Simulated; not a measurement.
## The substitutional impurity P_Sn in SnO2 (P4_2/mnm) at charge 0

One charge state (0) of a substitutional impurity in SnO2 (P4_2/mnm), run in a cell of 72 host atoms with 1 Sn taken out and 1 P put in.

Main program and level: unnamed code; plane-wave PAW DFT, r2SCAN; relaxation and single points of a defect supercell.

## (1) Starting point

The cell holds 72 atoms: 23 Sn, 48 O and 1 P. Its edges and angles: a = 9.516 Å, b = 9.516 Å, c = 9.602 Å, α = 90.0°, β = 90.0°, γ = 90.0°. It derives from SnO2 (space group P4_2/mnm). Nearest the centre at fractional (0.500, 0.500, 0.667): P68 at 0.00 Å, O71 at 2.06 Å, O18 at 2.06 Å, O28 at 2.07 Å, O45 at 2.07 Å, O34 at 2.07 Å, O51 at 2.07 Å, Sn62 at 3.20 Å.

The host's dielectric constants go in as inputs: (4.60, 4.60, 4.91) for the electrons alone, (13.48, 13.48, 10.42) with the ions, from a response run on this crystal (DFPT, PBEsol) at that run's own cell.

The cell's shortest repeat is 9.5 Å.

Spin is on, and the cell's moment is fixed at 1 μB.

## (2) Relaxation, r2SCAN

Each atom starts 0.05 Å or so off its site in a random direction: a symmetric start keeps its symmetry, and would miss off-centre moves and Jahn–Teller distortions. Forces are taken at one point at (¼, ¼, ¼). The electron count is odd, so at least one spin is unpaired; this run locks the moment at 1 μB.

File q0_M1.relax/input.yaml:

```yaml
crystal:
  lattice:
    - [9.51550307, 0.0, 0.0]
    - [0.0, 9.51550307, 0.0]
    - [0.0, 0.0, 9.60204439]
  atoms:
    - { symbol: Sn, position: [0.25, 0.25, 0.16666667] }
    - { symbol: Sn, position: [0.0, 0.0, 0.0] }
    - { symbol: O, position: [0.09702862, 0.40297138, 0.16666667] }
    - { symbol: O, position: [0.40297138, 0.09702862, 0.16666667] }
    - { symbol: O, position: [0.15297138, 0.15297138, 0.0] }
    - { symbol: O, position: [0.34702862, 0.34702862, 0.0] }
    - { symbol: Sn, position: [0.25, 0.25, 0.5] }
    - { symbol: Sn, position: [0.0, 0.0, 0.33333333] }
    - { symbol: O, position: [0.09702862, 0.40297138, 0.5] }
    - { symbol: O, position: [0.40297138, 0.09702862, 0.5] }
    - { symbol: O, position: [0.15297138, 0.15297138, 0.33333333] }
    - { symbol: O, position: [0.34702862, 0.34702862, 0.33333333] }
    - { symbol: Sn, position: [0.25, 0.25, 0.83333333] }
    - { symbol: Sn, position: [0.0, 0.0, 0.66666667] }
    - { symbol: O, position: [0.09702862, 0.40297138, 0.83333333] }
    - { symbol: O, position: [0.40297138, 0.09702862, 0.83333333] }
    - { symbol: O, position: [0.15297138, 0.15297138, 0.66666667] }
    - { symbol: O, position: [0.34702862, 0.34702862, 0.66666667] }
    - { symbol: Sn, position: [0.25, 0.75, 0.16666667] }
    - { symbol: Sn, position: [0.0, 0.5, 0.0] }
    - { symbol: O, position: [0.09702862, 0.90297138, 0.16666667] }
    - { symbol: O, position: [0.40297138, 0.59702862, 0.16666667] }
    - { symbol: O, position: [0.15297138, 0.65297138, 0.0] }
    - { symbol: O, position: [0.34702862, 0.84702862, 0.0] }
    - { symbol: Sn, position: [0.25, 0.75, 0.5] }
    - { symbol: Sn, position: [0.0, 0.5, 0.33333333] }
    - { symbol: O, position: [0.09702862, 0.90297138, 0.5] }
    - { symbol: O, position: [0.40297138, 0.59702862, 0.5] }
    - { symbol: O, position: [0.15297138, 0.65297138, 0.33333333] }
    - { symbol: O, position: [0.34702862, 0.84702862, 0.33333333] }
    - { symbol: Sn, position: [0.25, 0.75, 0.83333333] }
    - { symbol: Sn, position: [0.0, 0.5, 0.66666667] }
    - { symbol: O, position: [0.09702862, 0.90297138, 0.83333333] }
    - { symbol: O, position: [0.40297138, 0.59702862, 0.83333333] }
    - { symbol: O, position: [0.15297138, 0.65297138, 0.66666667] }
    - { symbol: O, position: [0.34702862, 0.84702862, 0.66666667] }
    - { symbol: Sn, position: [0.75, 0.25, 0.16666667] }
    - { symbol: Sn, position: [0.5, 0.0, 0.0] }
    - { symbol: O, position: [0.59702862, 0.40297138, 0.16666667] }
    - { symbol: O, position: [0.90297138, 0.09702862, 0.16666667] }
    - { symbol: O, position: [0.65297138, 0.15297138, 0.0] }
    - { symbol: O, position: [0.84702862, 0.34702862, 0.0] }
    - { symbol: Sn, position: [0.75, 0.25, 0.5] }
    - { symbol: Sn, position: [0.5, 0.0, 0.33333333] }
    - { symbol: O, position: [0.59702862, 0.40297138, 0.5] }
    - { symbol: O, position: [0.90297138, 0.09702862, 0.5] }
    - { symbol: O, position: [0.65297138, 0.15297138, 0.33333333] }
    - { symbol: O, position: [0.84702862, 0.34702862, 0.33333333] }
    - { symbol: Sn, position: [0.75, 0.25, 0.83333333] }
    - { symbol: Sn, position: [0.5, 0.0, 0.66666667] }
    - { symbol: O, position: [0.59702862, 0.40297138, 0.83333333] }
    - { symbol: O, position: [0.90297138, 0.09702862, 0.83333333] }
    - { symbol: O, position: [0.65297138, 0.15297138, 0.66666667] }
    - { symbol: O, position: [0.84702862, 0.34702862, 0.66666667] }
    - { symbol: Sn, position: [0.75, 0.75, 0.16666667] }
    - { symbol: Sn, position: [0.5, 0.5, 0.0] }
    - { symbol: O, position: [0.59702862, 0.90297138, 0.16666667] }
    - { symbol: O, position: [0.90297138, 0.59702862, 0.16666667] }
    - { symbol: O, position: [0.65297138, 0.65297138, 0.0] }
    - { symbol: O, position: [0.84702862, 0.84702862, 0.0] }
    - { symbol: Sn, position: [0.75, 0.75, 0.5] }
    - { symbol: Sn, position: [0.5, 0.5, 0.33333333] }
    - { symbol: O, position: [0.59702862, 0.90297138, 0.5] }
    - { symbol: O, position: [0.90297138, 0.59702862, 0.5] }
    - { symbol: O, position: [0.65297138, 0.65297138, 0.33333333] }
    - { symbol: O, position: [0.84702862, 0.84702862, 0.33333333] }
    - { symbol: Sn, position: [0.75, 0.75, 0.83333333] }
    - { symbol: P, position: [0.5, 0.5, 0.66666667] }
    - { symbol: O, position: [0.59702862, 0.90297138, 0.83333333] }
    - { symbol: O, position: [0.90297138, 0.59702862, 0.83333333] }
    - { symbol: O, position: [0.65297138, 0.65297138, 0.66666667] }
    - { symbol: O, position: [0.84702862, 0.84702862, 0.66666667] }
  host:
    repeats: [2, 2, 3]
    atoms:
      - { symbol: Sn, position: [0.5, 0.5, 0.5] }
      - { symbol: Sn, position: [0.0, 0.0, 0.0] }
      - { symbol: O, position: [0.19405723, 0.80594277, 0.5] }
      - { symbol: O, position: [0.80594277, 0.19405723, 0.5] }
      - { symbol: O, position: [0.30594277, 0.30594277, 0.0] }
      - { symbol: O, position: [0.69405723, 0.69405723, 0.0] }
basis:
  ecutwfc: 500
  xc_grid: 2
hamiltonian:
  xc: r2scan
  pseudopotentials: { kind: paw, paw: { folder: soft_1 } }
kpoints:
  mp_grid: { grid: [1, 1, 1], shift: [0.25, 0.25, 0.25] }
magnetization:
  spin_polarized: true
  initial_magnetization: 1
  spin_locking: { lock_magnetization: hard }
scf:
  occupations: { method: fixed }
  max_iter: 100
output:
  forces: true
  charged_corrections:
    epsilon: [4.6, 4.6, 4.91]
    static_epsilon: [13.48, 13.48, 10.42]
    defect_position: [0.5, 0.5, 0.666667]
relax:
  f_tol: 0.02
  max_steps: 80
  random_displacement: { amplitude: 0.05, seed: 8392 }
checkpoint:
  write: "../q0_M1.relax.run"
  compress: false
  write_wavefunctions: true
  write_every: 100000
```

Run with:

```bash
> dft run input.yaml --threads 8 --pin off --max-ram 15073MiB --backend cpu --events-out ev --progress --plain --runs-dir out
```

Numbers of over 12 decimals in the logs are rounded to 6 here.

Output:

```text
[... repeated set-up lines and file paths are left out, and long positions are rounded to six places ...]
Warning: This run holds its total moment fixed (magnetization.spin_locking.lock_magnetization: hard) and mixes its density by anderson or broyden (scf.mixing.algorithm, typed or taken by auto). [...]
Engine: dft, aarch64-unknown-linux-gnu
Pseudopotentials: kind: paw
Pseudopotential: Sn, paw, valence charge 14, recommended cutoff 500 eV (meta_gga), soft_1/Sn.paw
Pseudopotential: O, paw, valence charge 6, recommended cutoff 500 eV (meta_gga), soft_1/O.paw
Pseudopotential: P, paw, valence charge 5, recommended cutoff 500 eV (meta_gga), soft_1/P.paw
Functional definition: r2SCAN
  parameter k0 = 0.174
  parameter k1 = 0.065
  parameter a1 = 4.9479
  exchange = r2scan_x(k0 = k0, k1 = k1, a1 = a1)
  correlation = r2scan_c
Crystal: 72 atoms, lattice volume = 869.415 Å³
Basis set: ecut = 500 eV, 22119 PW (Γ), exchange–correlation on 144×144×144 points (8 copies of the dense FFT grid, shifted against one another)
Bands: 380, of which v1, the nominal top of the filled ones, is band 308 counted from 1 (307 counted from 0)
Symmetry: 1 space group operations
k-points: 1
Non-local potential: Sn, projectors of the file, l = 0: 2, l = 1: 2, l = 2: 2, l = 3: 1
Non-local potential: O, projectors of the file, l = 0: 2, l = 1: 2, l = 2: 1
Non-local potential: P, projectors of the file, l = 0: 2, l = 1: 2, l = 2: 1
PAW form: soft (Blöchl's): semilocal exchange-correlation on the pseudo side does not see the compensation charge
PAW frozen core: Sn, regenerated for the run's functional (the file was generated under x = pbe(κ = 0.804, μ = 0.219515), c = pbe(β = 0.066725))
PAW frozen core: O, regenerated for the run's functional (the file was generated under x = pbe(κ = 0.804, μ = 0.219515), c = pbe(β = 0.066725))
PAW frozen core: P, regenerated for the run's functional (the file was generated under x = pbe(κ = 0.804, μ = 0.219515), c = pbe(β = 0.066725))
PAW one-centre angular grid: Sn, 590 points (default); XC on 160 Gauss nodes
PAW one-centre angular grid: O, 302 points (default); XC on 160 Gauss nodes
PAW one-centre angular grid: P, 302 points (default); XC on 160 Gauss nodes
Initial density: superposition of atomic densities (chi_scale 0.1, normalization cell, long waves kept (reshape's long-wave potential 0.29 eV rms))
Starting moments: Σ|m| = 1 μB on 72 of 72 sites
Initial wavefunctions: pseudopotential atomic-orbital guess
Functional: x = r2scan, c = r2scan; τ floored in thin density (d = 2e-4 eV/Å³)
SCF iter   1: F=—  HF=-166951.422906 eV  |F-HF|=—  |Δ(HF+E_count)|=         —  Δρ=4.31e-2 (↑4.20e-2 ↓4.31e-2)  dr2=6.09e1  dr2_τ=1.55e0  dr2_m=7.37e-3  M=1.000 μB ∫|m|=1.012 μB  β_m=1.20  ethr=3.10e-3  ⟨swp⟩=5.0  Hψ=2434  notcnv=0  defer=138
preconditioner: auto → Resta (q_TF=auto, 2.575 Å⁻¹)  ε∞=3.2  [insulator: Δε(μ)=1.075 eV  Ē_g=20.951 eV  n_scr=250 (ndim 8)  ℏωp=31.2 eV  f_vac=0.000  ε∞_Penn≈3.2]
spin=Collinear: Resta preconditioning applied to the charge; magnetization (m = ρ↑ − ρ↓) channel mixes plain (no charge-response kernel on spin).
SCF iter   2: F=—  HF=-166945.277645 eV  |F-HF|=—  |Δ(HF+E_count)|=    6.15e0  Δρ=2.72e-2 (↑2.71e-2 ↓2.72e-2)  dr2=1.98e1  dr2_τ=1.38e-1  dr2_m=3.58e-2  M=1.000 μB ∫|m|=1.071 μB  β_m=1.20  ethr=3.10e-3  ⟨swp⟩=3.0  Hψ=1444  notcnv=0  defer=139  κ⁻¹=1.0e0(r=1)
SCF iter   3: F=—  HF=-166945.140742 eV  |F-HF|=—  |Δ(HF+E_count)|=   1.37e-1  Δρ=1.44e-2 (↑1.43e-2 ↓1.44e-2)  dr2=3.65e0  dr2_τ=5.01e-2  dr2_m=6.90e-3  M=1.000 μB ∫|m|=1.177 μB  β_m=1.20  ethr=3.10e-3  ⟨swp⟩=2.0  Hψ=1039  notcnv=0  defer=139  κ⁻¹=7.0e-2(r=2)
SCF iter   4: F=—  HF=-166945.509398 eV  |F-HF|=—  |Δ(HF+E_count)|=   3.69e-1  Δρ=7.00e-3 (↑6.92e-3 ↓7.00e-3)  dr2=7.80e-1  dr2_τ=1.66e-2  dr2_m=1.67e-3  M=1.000 μB ∫|m|=1.116 μB  β_m=1.20  ethr=5.93e-4  ⟨swp⟩=2.5  Hψ=874  notcnv=0  defer=140  κ⁻¹=1.4e-2(r=3)
SCF iter   5: F=—  HF=-166945.637854 eV  |F-HF|=—  |Δ(HF+E_count)|=   1.28e-1  Δρ=1.62e-3 (↑1.62e-3 ↓1.50e-3)  dr2=5.18e-2  dr2_τ=1.37e-3  dr2_m=7.34e-4  M=1.000 μB ∫|m|=1.117 μB  β_m=1.20  ethr=1.27e-4  ⟨swp⟩=3.5  Hψ=1083  notcnv=0  defer=141  κ⁻¹=1.9e-3(r=4)
SCF iter   6: F=—  HF=-166945.659049 eV  |F-HF|=—  |Δ(HF+E_count)|=   2.12e-2  Δρ=8.54e-4 (↑8.29e-4 ↓8.54e-4)  dr2=1.18e-2  dr2_τ=3.03e-4  dr2_m=7.77e-5  M=1.000 μB ∫|m|=1.119 μB  β_m=1.20  ethr=8.42e-6  ⟨swp⟩=3.5  Hψ=921  notcnv=0  defer=141  κ⁻¹=3.2e-4(r=5)
SCF iter   7: F=—  HF=-166945.665337 eV  |F-HF|=—  |Δ(HF+E_count)|=   6.29e-3  Δρ=4.41e-4 (↑4.41e-4 ↓4.24e-4)  dr2=2.68e-3  dr2_τ=8.58e-5  dr2_m=3.52e-5  M=1.000 μB ∫|m|=1.117 μB  β_m=1.20  ethr=1.92e-6  ⟨swp⟩=3.0  Hψ=1243  notcnv=0  defer=141  κ⁻¹=6.8e-5(r=6)
SCF iter   8: F=—  HF=-166945.668257 eV  |F-HF|=—  |Δ(HF+E_count)|=   2.92e-3  Δρ=1.58e-4 (↑1.54e-4 ↓1.58e-4)  dr2=5.24e-4  dr2_τ=1.17e-5  dr2_m=2.83e-6  M=1.000 μB ∫|m|=1.115 μB  β_m=1.20  ethr=4.36e-7  ⟨swp⟩=2.0  Hψ=1214  notcnv=0  defer=141  κ⁻¹=8.9e-6(r=7)
SCF iter   9: F=—  HF=-166945.668423 eV  |F-HF|=—  |Δ(HF+E_count)|=   1.66e-4  Δρ=4.43e-5 (↑4.43e-5 ↓4.31e-5)  dr2=5.30e-5  dr2_τ=7.44e-7  dr2_m=9.87e-7  M=1.000 μB ∫|m|=1.116 μB  β_m=1.20  ethr=8.52e-8  ⟨swp⟩=2.0  Hψ=913  notcnv=0  defer=141  κ⁻¹=2.1e-6(r=8)
SCF iter  10: F=—  HF=-166945.668442 eV  |F-HF|=—  |Δ(HF+E_count)|=   1.85e-5  Δρ=2.20e-5 (↑2.13e-5 ↓2.20e-5)  dr2=8.49e-6  dr2_τ=2.19e-7  dr2_m=9.43e-8  M=1.000 μB ∫|m|=1.116 μB  β_m=1.20  ethr=1.63e-9  ⟨swp⟩=5.0  Hψ=2311  notcnv=0  κ⁻¹=5.3e-7(r=8)
SCF iter  11: F=-166945.668449 eV  HF=-166945.668448 eV  |F-HF|=1.08e-6  |Δ(HF+E_count)|=   6.19e-6  Δρ=1.17e-5 (↑1.17e-5 ↓1.13e-5)  dr2=2.34e-6  dr2_τ=6.54e-8  dr2_m=2.16e-8  M=1.000 μB ∫|m|=1.116 μB  ethr=1.38e-9  ⟨swp⟩=3.0  Hψ=1765  notcnv=0
SCF 1 converged in 11 iterations: F = -166945.668449 eV  dr2 = 2.34e-6
  greatest PAW one-centre occupation: 0.996 electrons in one spin orbital (limit 2), on the Sn atom at site 49 (counted from 0), in its partial waves of l = 2
relax step   1: F+E_penalty+E_count = -166945.66844917 eV  Δ(F+E_penalty+E_count) = +0.000e0 eV  max|allowed force component| = 1.978e0 eV/Å  Δτ_max = 0.0000 Å  (11 SCF iters, dr2 threshold 1.00e-5 eV, accepted)
[... the SCF cycles and remarks between the steps are left out from here to the last step ...]
relax step   2: F+E_penalty+E_count = -166947.53478147 eV  Δ(F+E_penalty+E_count) = -1.866e0 eV  max|allowed force component| = 1.022e0 eV/Å  Δτ_max = 0.1284 Å  (7 SCF iters, dr2 threshold 1.00e-4 eV, accepted)
relax step   3: F+E_penalty+E_count = -166948.29533881 eV  Δ(F+E_penalty+E_count) = -7.606e-1 eV  max|allowed force component| = 1.100e0 eV/Å  Δτ_max = 0.0919 Å  (8 SCF iters, dr2 threshold 6.52e-5 eV, accepted)
relax step   4: F+E_penalty+E_count = -166948.67423896 eV  Δ(F+E_penalty+E_count) = -3.789e-1 eV  max|allowed force component| = 1.207e0 eV/Å  Δτ_max = 0.1920 Å  (8 SCF iters, dr2 threshold 1.00e-4 eV, accepted)
relax step   5: F+E_penalty+E_count = -166948.94770945 eV  Δ(F+E_penalty+E_count) = -2.735e-1 eV  max|allowed force component| = 4.208e-1 eV/Å  Δτ_max = 0.0824 Å  (7 SCF iters, dr2 threshold 1.00e-4 eV, accepted)
relax step   6: F+E_penalty+E_count = -166948.98938720 eV  Δ(F+E_penalty+E_count) = -4.168e-2 eV  max|allowed force component| = 9.894e-2 eV/Å  Δτ_max = 0.0361 Å  (7 SCF iters, dr2 threshold 2.15e-5 eV, accepted)
relax step   7: F+E_penalty+E_count = -166948.99227888 eV  Δ(F+E_penalty+E_count) = -2.892e-3 eV  max|allowed force component| = 1.932e-2 eV/Å  Δτ_max = 0.0053 Å  (7 SCF iters, dr2 threshold 6.12e-7 eV, accepted)
iter 1 solved again at ethr=1.99e-11 eV; its pass at ethr=3.10e-3 eV (dr2=1.22e-7 eV) is discarded
SCF iter   1: F=—  HF=-166948.992279 eV  |F-HF|=—  |Δ(HF+E_count)|=         —  Δρ=2.41e-6 (↑2.40e-6 ↓2.41e-6)  dr2=1.22e-7  dr2_τ=2.49e-9  dr2_m=8.02e-10  M=1.000 μB ∫|m|=1.076 μB  β_m=1.20  ethr=1.99e-11  ⟨swp⟩=1.0  Hψ=1892  notcnv=0  defer=140
SCF iter   2: F=-166948.992279 eV  HF=-166948.992279 eV  |F-HF|=5.22e-8  |Δ(HF+E_count)|=   4.79e-8  Δρ=1.75e-6 (↑1.75e-6 ↓1.75e-6)  dr2=6.61e-8  dr2_τ=1.29e-9  dr2_m=2.37e-11  M=1.000 μB ∫|m|=1.076 μB  ethr=1.63e-11  ⟨swp⟩=2.0  Hψ=1892  notcnv=0
SCF 8 converged in 2 iterations: F = -166948.992279 eV  dr2 = 6.61e-8
relax step   8: F+E_penalty+E_count = -166948.99227891 eV  Δ(F+E_penalty+E_count) = -2.212e-8 eV  max|allowed force component| = 1.929e-2 eV/Å  Δτ_max = 0.0000 Å  (2 SCF iters, accepted)
NSCF: frozen V_eff on 1 k-points
the band table was solved once a step of the walk had ended and its energy, with any forces and stress, was formed, with the checks that follow a solve (3305 applications of the Hamiltonian). They found nothing against the state; [...]
iter 1 solved again at ethr=1.08e-11 eV; its pass at ethr=3.10e-3 eV (dr2=6.62e-8 eV) is discarded
SCF iter   1: F=—  HF=-166948.992279 eV  |F-HF|=—  |Δ(HF+E_count)|=         —  Δρ=1.75e-6 (↑1.75e-6 ↓1.75e-6)  dr2=6.59e-8  dr2_τ=1.29e-9  dr2_m=2.36e-11  M=1.000 μB ∫|m|=1.076 μB  β_m=1.20  ethr=1.08e-11  ⟨swp⟩=1.0  Hψ=2108  notcnv=0
SCF iter   2: F=-166948.992279 eV  HF=-166948.992279 eV  |F-HF|=3.26e-8  |Δ(HF+E_count)|=   2.95e-8  Δρ=1.31e-6 (↑1.31e-6 ↓1.31e-6)  dr2=3.81e-8  dr2_τ=7.08e-10  dr2_m=8.25e-13  M=1.000 μB ∫|m|=1.076 μB  ethr=1.07e-11  ⟨swp⟩=2.5  Hψ=1384  notcnv=0
SCF 9 converged in 2 iterations: F = -166948.992279 eV  dr2 = 3.81e-8
NSCF: frozen V_eff on 1 k-points
the band table was solved once a step of the walk had ended and its energy, with any forces and stress, was formed, with the checks that follow a solve (2392 applications of the Hamiltonian). They found nothing against the state; [...]
SCF converged after 2 iterations
Stability not checked: this state was not tested for a lower state beside it, because the mixer in use, unlike msr1, does not test its closes by its own steps (another_mixer; see scf.mixing.algorithm and scf.lower_state_search)
Magnetization: 1.0000 μB (308.0000 up, 307.0000 down)
Absolute magnetization: 1.0588 μB (∫|ρ↑−ρ↓|, with the PAW one-centre terms)
Spin contamination: 0.0002 ħ² per cell (⟨S²⟩ above its minimum at these occupations)
Per-site moments (μB) at R_I (Å): [(0.00805215, 0.849930), (0.00638183, 0.853612), (0.00693513, 0.850016), [... 69 left out ...]
Free energy (F): -166948.992279 eV
Harris-Foulkes:  -166948.992279 eV  (|F-HF|=3.26e-8)
Internal energy: -166948.992279 eV  (E = F + TS)
E sigma→0 (E₀):  -166948.992279 eV
Fermi energy:    11.357540 (↑ 11.357540, ↓ 8.748757) eV
--- Per-component energies (eV) ---
  E_band       = -1946.790738
  E_kinetic    = 12144.475863
  E_local      = -37563.668569  (includes V_loc(G=0)·N_el)
  E_nonlocal   = 5850.578266
  E_hartree    = 17042.714835
  E_xc         = -6108.106641
  E_vxc        = -6894.120735  (∫ρ·V_xc dr)
  E_paw        = -109677.109243  (= ΣΔE_a)
  E_vpaw       = -10002.106200  (= ΣTr[D̂ρ^β])
  E_aug_tail   = 0.014800  (compensation charges beyond the density's cutoff)
  E_vtau       = 432.605771  (kinetic-family band-sum trace: ∫τ·v_τ [+ j·A + Jᵃ·Aᵃ] dr)
  E_ewald      = -48653.179961
  E_core_change = 15.288371  (= ΣΔE_core)
  E_smearing   = -0.000000  (= −TS)
  E_closure    = 0.000000  (closes the sum)
  Σ components = -166948.992279   (vs F -166948.992279, Δ=0.00e0)
--- Forces (eV/Å), atoms counted from 1 ---
  atom   1  Sn    -0.00972814    -0.00589030    -0.00485835
  atom   2  Sn    -0.00040189     0.00914069     0.00870610
  [... 15 atoms left out ...]
  atom  18  O     -0.01828976    -0.01927277     0.00791247
  [... 9 atoms left out ...]
  atom  28  O     -0.01261177     0.01225762     0.00802911
  [... 5 atoms left out ...]
  atom  34  O      0.00032991    -0.00076283    -0.01070867
  [... 10 atoms left out ...]
  atom  45  O      0.00383208    -0.00414075    -0.00167754
  [... 5 atoms left out ...]
  atom  51  O      0.00260981    -0.00483247    -0.00357951
  [... 1 atom left out ...]
  atom  53  O     -0.00037211     0.00355103    -0.00252096
  [... 2 atoms left out ...]
  atom  56  Sn    -0.00408920     0.00657297     0.00773795
  [... 5 atoms left out ...]
  atom  62  Sn     0.00916529    -0.00948088    -0.00748221
  [... 5 atoms left out ...]
  atom  68  P      0.00691792     0.01327686     0.00261559
  [... 2 atoms left out ...]
  atom  71  O      0.00657861     0.00509985     0.00267776
  [... 1 atom left out ...]
  max |Σ_I F_I| component: 7.08e-4 eV/Å
--- Band table (eV) ---
  k-point 0 ↑: bands = ["-12.9445", "-12.8613", "-12.8457", "-12.8427", [... 372 left out ...] "20.5484", "20.6104", "20.6374", "20.6622"]
  k-point 0 ↓: bands = ["-12.9309", "-12.8513", "-12.8335", "-12.8305", [... 372 left out ...] "20.5909", "20.6537", "20.6778", "20.7044"]
--- Relaxed structure (8 steps of the walk, 8 accepted, 0 SCFs on fresh bases) ---
  F+E_penalty+E_count = -166948.99227891 eV   max|allowed force component| = 1.929e-2 eV/Å
  atoms:
    - { symbol: Sn, position: [0.248966, 0.248698, 0.166829] }
    - { symbol: Sn, position: [9.256939883533086e-5, -0.000308, -0.000921] }
    [... 15 atoms left out ...]
    - { symbol: O, position: [0.365740, 0.365487, 0.666885] }
    [... 9 atoms left out ...]
    - { symbol: O, position: [0.412566, 0.587161, 0.528712] }
    [... 5 atoms left out ...]
    - { symbol: O, position: [0.412631, 0.587283, 0.804769] }
    [... 10 atoms left out ...]
    - { symbol: O, position: [0.587465, 0.412290, 0.528804] }
    [... 5 atoms left out ...]
    - { symbol: O, position: [0.587593, 0.412392, 0.804667] }
    [... 1 atom left out ...]
    - { symbol: O, position: [0.655046, 0.149243, 0.666630] }
    [... 2 atoms left out ...]
    - { symbol: Sn, position: [0.500078, 0.499669, -0.005910] }
    [... 5 atoms left out ...]
    - { symbol: Sn, position: [0.499927, 0.499963, 0.339330] }
    [... 5 atoms left out ...]
    - { symbol: P, position: [0.499920, 0.499573, 0.666684] }
    [... 2 atoms left out ...]
    - { symbol: O, position: [0.634495, 0.634291, 0.666530] }
    [... 1 atom left out ...]
```

Wall time 4.1 min (8 threads of Arm Neoverse V1, shared host); peak memory 4.9 GiB.

[end of part 1 of 2]

[Logs are printed without paths, hosts, clocks, repeated set-up lines and the standing remarks that a program may print on its own settings, such as how far it seeks lower states.]

[Hosts, paths, dates, database ids (printed as entryN), source tags and the programs' standing remarks are cut or masked in the printed files.]

[A defect's name tells the site on which it was built; relaxed atoms can leave that site.]

[For some hosts the program warned that the k-mesh of the response run may be too coarse for force constants and the static dielectric constant; such warnings are not shown here.]
